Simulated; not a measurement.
**CaS (Oldhamite, Fm-3m): a volume series of phonon spectra**

Wanted: mode Grüneisen parameters of CaS (Oldhamite) and a free-energy fit over volumes.

Measurements to reproduce:
- heat capacity C_P per formula unit 47.4 J/mol/K near room temperature (given in “High-Throughput Prediction of Finite-Temperature Properties using the Quasi-Harmonic Approximation”, 2016, arXiv:1603.06924)

Program: an electronic-structure code. Level of theory: DFT LDA, scalar-relativistic, plane waves, PAW. Results are calculated unless marked as measured.

Report form: the programs' logs are mostly left out.

The database entry behind the starting cell differs from later determinations by our own check (0.1 to 0.3 % short, probably kX units), so it need not match the best structure at ambient conditions.

## 1. The structure

Symmetry: Fm-3m, No. 225, cubic system. The conventional cell has a = 5.686 Å, b = 5.686 Å, c = 5.686 Å, α = 90.00°, β = 90.00°, γ = 90.00°. Nearest to Ca lie 6 S at 2.84 Å. Nearest to S lie 6 Ca at 2.84 Å. Farther neighbours and most contacts between anions are not listed.

## 2. A first coarse run

A cheap single point shows whether the cell is a metal or an insulator and how far it is from rest; that sets the k-mesh and the occupations of what follows.

Contents of input.yaml:

```yaml
crystal:
  lattice:
    - [0.0, 2.843, 2.843]
    - [2.843, 0.0, 2.843]
    - [2.843, 2.843, 0.0]
  atoms:
    - { symbol: Ca, position: [0.0, 0.0, 0.0] }
    - { symbol: S, position: [0.5, 0.5, 0.5] }
kpoints:
  mp_grid: { grid: [6, 6, 6] }
hamiltonian:
  xc: lda
scf:
  occupations: { method: gaussian, width: 0.1 }
output:
  forces: true
  stress: true
  eigenvalues: true
```

Command:

```
> dft run input.yaml --threads 4 --pin off --max-ram 8192MiB --backend cpu --events-out ev --progress --plain --runs-dir out
```

The job ended after 0.34 s (4 threads of Arm Neoverse V2, shared host; peak memory 0.26 GiB; 0.79 s of CPU time).

This step gave:

```yaml
pressure: -3.832 GPa
gap_on_the_k_mesh: 2.139 eV
volume_per_atom: 22.98 Å³
```

The start is under -3.8 GPa at this level and looks like an insulator or semiconductor on this mesh.

## 3. Relaxation

Phonons are second derivatives about a minimum, so cell and atoms are relaxed first, inside the symmetry of the start.

input.yaml, the sections that differ from step 2:

```yaml
kpoints:
  mp_grid: { grid: [8, 8, 8] }
scf:
  occupations: { method: gaussian, width: 0.02 }
relax:
  adjacent_minimum: "off"
  f_tol: 0.005
  max_steps: 80
  cell: { stress_tol: 0.05 }
# crystal, hamiltonian, output: as in step 2
```

It took 1.8 s on 4 threads; peak memory 0.29 GiB.

Relaxation path:

| step | energy less that of the first step (eV) | largest force component (eV/Å) | pressure (GPa) | volume (Å³) |
| --- | --- | --- | --- | --- |
| 1 | 0.0000 | 0.0000 | -3.84 | 45.96 |
| 2 | -0.0236 | 0.0000 | 2.76 | 41.47 |
| 3 | -0.0366 | 0.0000 | -0.26 | 43.23 |
| 4 | -0.0368 | 0.0000 | -0.02 | 43.07 |
| 5* | -0.0367 | 0.0000 | -0.02 | 43.07 |

Relaxation steps marked * repeat the geometry before them on a plane-wave basis chosen anew for their cell, so energy and pressure can jump there.

Forces are held to the 48 operations that the run works with; a distortion that breaks them can't arise in this run.

| conventional cell, symmetrised | before | after | change |
| --- | --- | --- | --- |
| a (Å) | 5.686 | 5.564 | -2.1 % |
| b (Å) | 5.686 | 5.564 | -2.1 % |
| c (Å) | 5.686 | 5.564 | -2.1 % |
| volume (Å³/atom) | 22.98 | 21.54 | -6.3 % |

Final coordinates:

```xyz
2
Lattice="0.0000 2.7822 2.7822 2.7822 0.0000 2.7822 2.7822 2.7822 0.0000" Properties=species:S:1:pos:R:3 pbc="T T T"
Ca    0.0000    0.0000    0.0000
S     2.7822    2.7822    2.7822
```

This step gave:

```
pressure          : -0.01611 GPa
gap on the k-mesh : 1.974 eV
volume per atom   : 21.54 Å³
```

The relaxation ends with a pressure of -0.02 GPa.

## 4. Relaxing to small residual forces and stress

The relaxation is repeated with tighter thresholds on force and stress, since phonons are sensitive to what is left; a change of mesh or smearing in the input moves the cell too.

input.yaml, the sections that differ from step 3:

```yaml
crystal:
  lattice:
    - [0.0, 2.7822386682, 2.7822386682]
    - [2.7822386682, 0.0, 2.7822386682]
    - [2.7822386682, 2.7822386682, 0.0]
  atoms:
    - { symbol: Ca, position: [0.0, 0.0, 0.0] }
    - { symbol: S, position: [0.5, 0.5, 0.5] }
scf:
  occupations: { method: fixed }
relax:
  adjacent_minimum: "off"
  f_tol: 0.001
  max_steps: 60
  cell: { stress_tol: 0.01 }
# kpoints, hamiltonian, output: as in step 3
```

Elapsed: 1 s, on 4 threads; peak memory 0.29 GiB; 3.1 s of CPU time.

Little changed from the start: no atom moved by 0.005 Å and no cell edge by 0.1 %.

Numbers from this step:

```yaml
pressure: 0.009720 GPa
gap_on_the_k_mesh: 1.973 eV
volume_per_atom: 21.53 Å³
```

The residual pressure is 0.0097 GPa, small enough for phonons.

## 5. Phonons, V/V0 1

Phonons at this volume give one point of F(V, T); meshes stay fixed along the series.

Contents of input.yaml:

```yaml
crystal:
  lattice:
    - [0.0, 2.7818840128, 2.7818840128]
    - [2.7818840128, 0.0, 2.7818840128]
    - [2.7818840128, 2.7818840128, 0.0]
  atoms:
    - { symbol: Ca, position: [0.0, 0.0, 0.0] }
    - { symbol: S, position: [0.5, 0.5, 0.5] }
kpoints:
  mp_grid: { grid: [8, 8, 8] }
hamiltonian:
  xc: lda
scf:
  occupations: { method: fixed }
output:
  eigenvalues: true
phonons:
  method: dfpt
  dielectric: true
  rigid_motions: translations
  qmesh: [4, 4, 4]
  temperatures: { t_max: 1000, t_step: 50 }
  qpath:
    path:
      - [[0.0, 0.0, 0.0], [0.5, 0.0, 0.5], [0.625, 0.25, 0.625]]
      - [[0.375, 0.375, 0.75], [0.0, 0.0, 0.0], [0.5, 0.5, 0.5], [0.5, 0.25, 0.75], [0.5, 0.0, 0.5]]
    npoints: 10
```

Elapsed: 57 s, on 4 threads; peak memory 0.84 GiB.

Numbers from this step:

```
Γ frequencies                            : 0, 0, 0, 242.6, 242.6, 242.6 cm⁻¹ (negative: imaginary)
lowest frequency on the path             : 0 cm⁻¹
zero-point energy                        : 0.07737 eV/cell
point group                              : m-3m
highest frequency                        : 353 cm⁻¹
Debye temperature from the second moment : 401 K
```

LO-TO term included. The phonon branches at the labelled points (cm⁻¹):

| point | branch 1 | branch 2 | branch 3 | branch 4 | branch 5 | branch 6 |
| --- | --- | --- | --- | --- | --- | --- |
| Γ | 0 | 0 | 0 | 242 | 242 | 353 |
| halfway | 90 | 90 | 192 | 248 | 248 | 288 |
| X | 122 | 122 | 185 | 250 | 250 | 267 |
| halfway | 130 | 143 | 182 | 246 | 256 | 266 |
| U | 150 | 173 | 188 | 235 | 263 | 263 |
| jump to K | 150 | 173 | 188 | 235 | 263 | 263 |
| halfway | 107 | 140 | 187 | 222 | 252 | 314 |
| Γ | 0 | 0 | 0 | 242 | 242 | 353 |
| halfway | 109 | 109 | 159 | 235 | 235 | 338 |
| L | 173 | 173 | 209 | 209 | 272 | 284 |
| halfway | 167 | 168 | 221 | 222 | 260 | 267 |
| W | 161 | 161 | 206 | 232 | 260 | 260 |
| halfway | 136 | 160 | 180 | 248 | 254 | 265 |
| X | 122 | 122 | 185 | 250 | 250 | 267 |

Tetrahedra on 20 20 20, mean over bins of 5 cm⁻¹. Table of phonon density of states by wavenumber; read off at these points:

wavenumber (cm⁻¹), phonon density of states (1/cm⁻¹/cell) and a bar:
```
        2     0.0000 
       12     0.0000 
       22     0.0002 
       32     0.0004 
       42     0.0009 
       48     0.0011 #
       58     0.0018 #
       68     0.0027 #
       78     0.0038 ##
       88     0.0054 ##
       98     0.0076 ###
      108     0.0105 #####
      118     0.0148 #######
      128     0.0213 ##########
      132     0.0224 ##########
      142     0.0247 ###########
      152     0.0279 #############
      162     0.0307 ##############
      172     0.0627 ############################
      182     0.0099 ####
      192     0.0115 #####
      202     0.0175 ########
      212     0.0662 ##############################
      222     0.0233 ###########
      228     0.0388 ##################
      238     0.0499 #######################
      248     0.0663 ##############################
      258     0.0567 ##########################
      262     0.0617 ############################
      268     0.0307 ##############
      278     0.0126 ######
      288     0.0100 #####
      298     0.0079 ####
      308     0.0067 ###
      312     0.0063 ###
      322     0.0053 ##
      332     0.0044 ##
      342     0.0032 #
      352     0.0005
```

Harmonic. Thermo, by row:

| T (K) | F_vib (meV/atom) | S (J/mol-atom/K) | C_V (J/mol-atom/K) |
| --- | --- | --- | --- |
| 0 | 38.68 | 0 | 0 |
| 50 | 38.54 | 1.2 | 3.607 |
| 100 | 36.63 | 6.607 | 12.67 |
| 150 | 31.57 | 12.87 | 17.94 |
| 200 | 23.42 | 18.43 | 20.59 |
| 250 | 12.61 | 23.19 | 22.01 |
| 300 | -0.5 | 27.29 | 22.85 |
| 350 | -15.58 | 30.85 | 23.38 |
| 400 | -32.4 | 34 | 23.73 |
| 450 | -50.76 | 36.81 | 23.98 |
| 500 | -70.5 | 39.34 | 24.16 |
| 550 | -91.5 | 41.65 | 24.29 |
| 600 | -113.6 | 43.77 | 24.39 |
| 650 | -136.8 | 45.73 | 24.47 |
| 700 | -161 | 47.54 | 24.54 |
| 750 | -186.1 | 49.24 | 24.59 |
| 800 | -212 | 50.83 | 24.63 |
| 850 | -238.8 | 52.32 | 24.67 |
| 900 | -266.2 | 53.73 | 24.7 |
| 950 | -294.4 | 55.07 | 24.72 |
| 1000 | -323.3 | 56.34 | 24.74 |

The modes has structure finer than the step of the table below, so its rows give means over 20 cm⁻¹, whole bins alone (the curve runs from -10 to 373 cm⁻¹). Peaks (cm⁻¹: height): Ca 172.9: 0.0418, 209.0: 0.0168, 245.1: 0.0256; S 160.9: 0.00895, 211.4: 0.0344, 247.6: 0.0368, 262.0: 0.0399.

Phonopy on the run's constants, 17x17x17 mesh, Gaussian sigma 2.7 cm⁻¹. The modes by wavenumber; means over each step; values in 1/cm⁻¹/cell:

| wavenumber (cm⁻¹) | Ca | S |
| --- | --- | --- |
| 0 | 1.7e-5 | 1.3e-5 |
| 20 | 1.3e-4 | 1.0e-4 |
| 40 | 4.6e-4 | 3.6e-4 |
| 60 | 0.00111 | 8.5e-4 |
| 80 | 0.00251 | 0.00185 |
| 100 | 0.00497 | 0.00341 |
| 120 | 0.0104 | 0.00650 |
| 140 | 0.0157 | 0.00839 |
| 160 | 0.0247 | 0.00864 |
| 180 | 0.0173 | 0.00453 |
| 200 | 0.00989 | 0.00976 |
| 220 | 0.0117 | 0.0249 |
| 240 | 0.0207 | 0.0320 |
| 260 | 0.0174 | 0.0321 |
| 280 | 0.00511 | 0.00766 |
| 300 | 0.00358 | 0.00407 |
| 320 | 0.00259 | 0.00296 |
| 340 | 0.00156 | 0.00186 |
| 360 | 1.1e-4 | 1.4e-4 |

Born charge (rows field, columns displacement) (e), principal values of the symmetric part by kind of site:

| atom | atoms with these values | low | middle | high | mean |
| --- | --- | --- | --- | --- | --- |
| Ca1 | 1 | 2.35 | 2.35 | 2.35 | 2.35 |
| S2 | 1 | -2.35 | -2.35 | -2.35 | -2.35 |

In full for S2:

```
-2.35  0.00  0.00
 0.00 -2.35  0.00
 0.00  0.00 -2.35
```

ε∞:

```
5.40 0.00 0.00
0.00 5.40 0.00
0.00 0.00 5.40
```

No LO-TO term. The modes at Γ (shares of kinetic energy by element, %):

| mode | frequency (cm⁻¹) | symmetry | Ca % | S % |
| --- | --- | --- | --- | --- |
| 1 | 0.0 | T1u | 56 | 44 |
| 2 | 0.0 | T1u | 56 | 44 |
| 3 | 0.0 | T1u | 56 | 44 |
| 4 | 242.5 | T1u | 44 | 56 |
| 5 | 242.5 | T1u | 44 | 56 |
| 6 | 242.5 | T1u | 44 | 56 |

Displacements in mode 4 (242.5 cm⁻¹), the largest set to 1:
```
Ca1  0.47  0.17 -0.80
S2  -0.58 -0.21  1.00
```

No mode is imaginary beyond numerical noise at the solved wavevectors.

## 6. Single point at a scaled cell, V/V0 1.015

Symmetry fixes every atom, so a single point at the scaled cell gives the energy and pressure of this member.

The cell differs from the one that the last finished run ended in (a 3.934 → 3.954 Å, b 3.934 → 3.954 Å, c 3.934 → 3.954 Å).

input.yaml, the sections that differ from step 5:

```yaml
crystal:
  lattice:
    - [0.0, 2.7957244596, 2.7957244596]
    - [2.7957244596, 0.0, 2.7957244596]
    - [2.7957244596, 2.7957244596, 0.0]
  atoms:
    - { symbol: Ca, position: [0.0, 0.0, 0.0] }
    - { symbol: S, position: [0.5, 0.5, 0.5] }
output:
  forces: true
  stress: true
  eigenvalues: true
# kpoints, hamiltonian, scf: as in step 5
# phonons: removed
```

Run time: 0.41 s. Hardware: 4 threads; peak memory 0.27 GiB; 1.1 s of CPU time.

Numbers from this step:

* pressure: -0.9668 GPa
* gap on the k-mesh: 2.014 eV
* volume per atom: 21.85 Å³

At this level the gap is 2.01 eV on the k-mesh of the self-consistent run, which can miss the band edges.

## 7. Lattice dynamics at this volume, V/V0 1.015

input.yaml, the sections that differ from step 6:

```yaml
output:
  eigenvalues: true
phonons:
  method: dfpt
  dielectric: true
  rigid_motions: translations
  qmesh: [4, 4, 4]
  temperatures: { t_max: 1000, t_step: 50 }
  qpath:
    path:
      - [[0.0, 0.0, 0.0], [0.5, 0.0, 0.5], [0.625, 0.25, 0.625]]
      - [[0.375, 0.375, 0.75], [0.0, 0.0, 0.0], [0.5, 0.5, 0.5], [0.5, 0.25, 0.75], [0.5, 0.0, 0.5]]
    npoints: 10
# crystal, kpoints, hamiltonian, scf: as in step 6
```

Run time: 58 s. Hardware: 4 threads; peak memory 0.85 GiB; 3.7 min of CPU time.

LO-TO term included. The phonon branches at the labelled points (cm⁻¹):

| point | branch 1 | branch 2 | branch 3 | branch 4 | branch 5 | branch 6 |
| --- | --- | --- | --- | --- | --- | --- |
| Γ | 0 | 0 | 0 | 235 | 235 | 347 |
| halfway | 90 | 90 | 186 | 240 | 240 | 284 |
| X | 122 | 122 | 184 | 242 | 242 | 259 |
| halfway | 130 | 142 | 182 | 238 | 248 | 258 |
| U | 148 | 173 | 186 | 227 | 254 | 255 |
| jump to K | 148 | 173 | 186 | 227 | 254 | 255 |
| halfway | 107 | 135 | 183 | 216 | 244 | 310 |
| Γ | 0 | 0 | 0 | 235 | 235 | 347 |
| halfway | 106 | 106 | 157 | 228 | 228 | 333 |
| L | 168 | 168 | 204 | 204 | 267 | 280 |
| halfway | 164 | 164 | 215 | 217 | 253 | 261 |
| W | 160 | 160 | 201 | 226 | 252 | 252 |
| halfway | 136 | 158 | 179 | 241 | 246 | 257 |
| X | 122 | 122 | 184 | 242 | 242 | 259 |

No mode is imaginary beyond numerical noise at the solved wavevectors. The highest zone-centre mode (no LO–TO term) moved by -3.1 % for a volume change of +1.5 %.

## 8. Single point at a scaled cell, V/V0 0.985

The cell differs from the one that the last finished run ended in (a 3.954 → 3.914 Å, b 3.954 → 3.914 Å, c 3.954 → 3.914 Å).

input.yaml, the sections that differ from step 7:

```yaml
crystal:
  lattice:
    - [0.0, 2.7679044602, 2.7679044602]
    - [2.7679044602, 0.0, 2.7679044602]
    - [2.7679044602, 2.7679044602, 0.0]
  atoms:
    - { symbol: Ca, position: [0.0, 0.0, 0.0] }
    - { symbol: S, position: [0.5, 0.5, 0.5] }
output:
  forces: true
  stress: true
  eigenvalues: true
# kpoints, hamiltonian, scf: as in step 7
# phonons: removed
```

Run time: 0.42 s. Hardware: 4 threads; peak memory 0.27 GiB; 1.1 s of CPU time.

The run ends at a pressure of 1.06 GPa.

## 9. Phonons, V/V0 0.985

input.yaml, the sections that differ from step 8:

```yaml
output:
  eigenvalues: true
phonons:
  method: dfpt
  dielectric: true
  rigid_motions: translations
  qmesh: [4, 4, 4]
  temperatures: { t_max: 1000, t_step: 50 }
  qpath:
    path:
      - [[0.0, 0.0, 0.0], [0.5, 0.0, 0.5], [0.625, 0.25, 0.625]]
      - [[0.375, 0.375, 0.75], [0.0, 0.0, 0.0], [0.5, 0.5, 0.5], [0.5, 0.25, 0.75], [0.5, 0.0, 0.5]]
    npoints: 10
# crystal, kpoints, hamiltonian, scf: as in step 8
```

The job ended after 61 s (4 threads; peak memory 0.82 GiB; 3.8 min of CPU time).

LO-TO term included. The phonon branches at the labelled points (cm⁻¹):

| point | branch 1 | branch 2 | branch 3 | branch 4 | branch 5 | branch 6 |
| --- | --- | --- | --- | --- | --- | --- |
| Γ | 0 | 0 | 0 | 250 | 250 | 359 |
| halfway | 90 | 90 | 198 | 256 | 256 | 292 |
| X | 122 | 122 | 186 | 259 | 259 | 276 |
| halfway | 131 | 144 | 183 | 255 | 264 | 275 |
| U | 152 | 174 | 191 | 243 | 270 | 272 |
| jump to K | 152 | 174 | 191 | 243 | 270 | 272 |
| halfway | 106 | 144 | 191 | 228 | 260 | 319 |
| Γ | 0 | 0 | 0 | 250 | 250 | 359 |
| halfway | 112 | 112 | 162 | 242 | 242 | 344 |
| L | 179 | 179 | 215 | 215 | 276 | 289 |
| halfway | 170 | 171 | 226 | 227 | 267 | 273 |
| W | 161 | 161 | 211 | 237 | 269 | 269 |
| halfway | 136 | 162 | 180 | 255 | 263 | 274 |
| X | 122 | 122 | 186 | 259 | 259 | 276 |

No mode is imaginary beyond numerical noise at the solved wavevectors. The highest zone-centre mode (no LO–TO term) moved by +3.2 % for a volume change of -1.5 %.

## 10. Single point at a scaled cell, V/V0 1.03

The cell differs from the one that the last finished run ended in (a 3.914 → 3.973 Å, b 3.914 → 3.973 Å, c 3.914 → 3.973 Å).

input.yaml, the sections that differ from step 9:

```yaml
crystal:
  lattice:
    - [0.0, 2.8094292103, 2.8094292103]
    - [2.8094292103, 0.0, 2.8094292103]
    - [2.8094292103, 2.8094292103, 0.0]
  atoms:
    - { symbol: Ca, position: [0.0, 0.0, 0.0] }
    - { symbol: S, position: [0.5, 0.5, 0.5] }
output:
  forces: true
  stress: true
  eigenvalues: true
# kpoints, hamiltonian, scf: as in step 9
# phonons: removed
```

Elapsed: 0.41 s, on 4 threads; peak memory 0.27 GiB.

The run ends at a pressure of -1.87 GPa.

## 11. Phonons, V/V0 1.03

The same q-mesh and k-mesh are kept at every volume, so that much of their error can cancel in the differences.

input.yaml, the sections that differ from step 10:

```yaml
output:
  eigenvalues: true
phonons:
  method: dfpt
  dielectric: true
  rigid_motions: translations
  qmesh: [4, 4, 4]
  temperatures: { t_max: 1000, t_step: 50 }
  qpath:
    path:
      - [[0.0, 0.0, 0.0], [0.5, 0.0, 0.5], [0.625, 0.25, 0.625]]
      - [[0.375, 0.375, 0.75], [0.0, 0.0, 0.0], [0.5, 0.5, 0.5], [0.5, 0.25, 0.75], [0.5, 0.0, 0.5]]
    npoints: 10
# crystal, kpoints, hamiltonian, scf: as in step 10
```

Run time: 61 s. Hardware: 4 threads; peak memory 0.86 GiB.

No mode is imaginary beyond numerical noise at the solved wavevectors. The highest zone-centre mode (no LO–TO term) moved by -6.2 % for a volume change of +3.0 %.

## 12. Single point at a scaled cell, V/V0 0.97

The cell differs from the one that the last finished run ended in (a 3.973 → 3.894 Å, b 3.973 → 3.894 Å, c 3.973 → 3.894 Å).

input.yaml, the sections that differ from step 11:

```yaml
crystal:
  lattice:
    - [0.0, 2.753782253, 2.753782253]
    - [2.753782253, 0.0, 2.753782253]
    - [2.753782253, 2.753782253, 0.0]
  atoms:
    - { symbol: Ca, position: [0.0, 0.0, 0.0] }
    - { symbol: S, position: [0.5, 0.5, 0.5] }
output:
  forces: true
  stress: true
  eigenvalues: true
# kpoints, hamiltonian, scf: as in step 11
# phonons: removed
```

It took 0.42 s on 4 threads; peak memory 0.27 GiB; 1.1 s of CPU time.

The run ends at a pressure of 2.20 GPa.

## 13. Lattice dynamics at this volume, V/V0 0.97

input.yaml, the sections that differ from step 12:

```yaml
output:
  eigenvalues: true
phonons:
  method: dfpt
  dielectric: true
  rigid_motions: translations
  qmesh: [4, 4, 4]
  temperatures: { t_max: 1000, t_step: 50 }
  qpath:
    path:
      - [[0.0, 0.0, 0.0], [0.5, 0.0, 0.5], [0.625, 0.25, 0.625]]
      - [[0.375, 0.375, 0.75], [0.0, 0.0, 0.0], [0.5, 0.5, 0.5], [0.5, 0.25, 0.75], [0.5, 0.0, 0.5]]
    npoints: 10
# crystal, kpoints, hamiltonian, scf: as in step 12
```

It took 54 s on 4 threads; peak memory 0.84 GiB; 3.4 min of CPU time.

LO-TO term included. Phonon branches along the path, in cm⁻¹:

| point | branch 1 | branch 2 | branch 3 | branch 4 | branch 5 | branch 6 |
| --- | --- | --- | --- | --- | --- | --- |
| Γ | 0 | 0 | 0 | 258 | 258 | 365 |
| halfway | 90 | 90 | 205 | 264 | 264 | 296 |
| X | 122 | 122 | 186 | 267 | 267 | 285 |
| halfway | 132 | 145 | 183 | 263 | 272 | 284 |
| U | 155 | 174 | 193 | 250 | 278 | 281 |
| jump to K | 155 | 174 | 193 | 250 | 278 | 281 |
| halfway | 106 | 150 | 196 | 235 | 269 | 324 |
| Γ | 0 | 0 | 0 | 258 | 258 | 365 |
| halfway | 115 | 115 | 165 | 249 | 249 | 349 |
| L | 184 | 184 | 221 | 221 | 281 | 294 |
| halfway | 172 | 174 | 231 | 234 | 274 | 280 |
| W | 161 | 161 | 217 | 242 | 278 | 278 |
| halfway | 136 | 164 | 180 | 263 | 271 | 283 |
| X | 122 | 122 | 186 | 267 | 267 | 285 |

No mode is imaginary beyond numerical noise at the solved wavevectors. The highest zone-centre mode (no LO–TO term) moved by +6.4 % for a volume change of -3.0 %.

(Continued in part 2 of 2.)

[Logs are printed without paths, hosts, clocks, repeated set-up lines and the standing remarks that a program may print on its own settings, such as how far it seeks lower states.]

[Hosts, paths, dates, database ids (printed as entryN), source tags and the programs' standing remarks are cut or masked in the printed files.]

[A step with changed settings may run another functional than the one named; its input shows which.]

[Of the runs on displaced cells, only some may be shown.]
